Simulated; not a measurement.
CaTiO3 (I4/mcm), computed twice by G0W0.

It takes space group I4/mcm (No. 140, tetragonal). The conventional cell has a = 5.498 Å, b = 5.498 Å, c = 7.783 Å, α = 90.00°, β = 90.00°, γ = 90.00°. Nearest to Ca lie 12 O at 2.63 to 2.87 Å. Nearest to Ti lie 6 O at 1.95 Å. Nearest to O lie 2 Ti at 1.95 Å and 4 Ca at 2.75 Å. O has 2 Ti at 1.95 Å and 4 Ca at 2.63 to 2.87 Å nearest. Farther neighbours and most contacts between anions are not listed.

```yaml
crystal:
  lattice:
    - [-2.74920, 2.74920, 3.89140]
    - [2.74920, -2.74920, 3.89140]
    - [2.74920, 2.74920, -3.89140]
  atoms:
    - { symbol: Ca, position: [0.75000, 0.25000, 0.50000] }
    - { symbol: Ca, position: [0.25000, 0.75000, 0.50000] }
    - { symbol: Ti, position: [0.00000, 0.00000, 0.00000] }
    - { symbol: Ti, position: [0.50000, 0.50000, 0.00000] }
    - { symbol: O, position: [0.25000, 0.25000, 0.00000] }
    - { symbol: O, position: [0.75000, 0.75000, 0.00000] }
    - { symbol: O, position: [0.72840, 0.22840, 0.95680] }
    - { symbol: O, position: [0.22840, 0.27160, 0.50000] }
    - { symbol: O, position: [0.27160, 0.77160, 0.04320] }
    - { symbol: O, position: [0.77160, 0.72840, 0.50000] }
```

The cell and positions come from the Crystallography Open Database and are kept as given unless a step says otherwise. PAW set soft_2, made with PBE.

The first (start LDA, 4×4×4 mesh, 124 empty bands, screening to 60 eV; 1 × NVIDIA H100 80GB HBM3 (shared by 3 runs) with 3 threads of AMD EPYC 7R13 (Zen 3), shared host) gave, on its mesh: starting gap 1.86 eV, G0W0 gap 3.68 eV, RPA ε∞ (mean) 6.49, 8.1 s.

Question: The second changes empty bands from 124 to 351 and screening cutoff (eV) from 60 to 120. What does it give?

It gave: starting gap 1.86 eV, G0W0 gap 3.54 eV, RPA ε∞ (mean) 6.43, 12 s. The G0W0 gap moves by −0.13 eV, +0.00 eV from the start and −0.13 eV from the correction. Σc changes by −0.30 eV at the valence top and −0.43 eV at the conduction bottom, and Σx − Vxc between them by +0.00 eV.

Limits: not at the basis limit.

[Paths, hosts, dates, memory and timing lines, banners, echoed tables and standing remarks are left out of the program output.]

[Logs are printed without paths, hosts, clocks, repeated set-up lines and the standing remarks that a program may print on its own settings, such as how far it seeks lower states.]

[Runs of the session that timed out or met a known fault of the program may be left out.]

[Cells called generated may have been cut or substituted from an entry of the Crystallography Open Database or the Materials Project.]

[Hosts, paths, dates, database ids (printed as entryN), source tags and the programs' standing remarks are cut or masked in the printed files.]
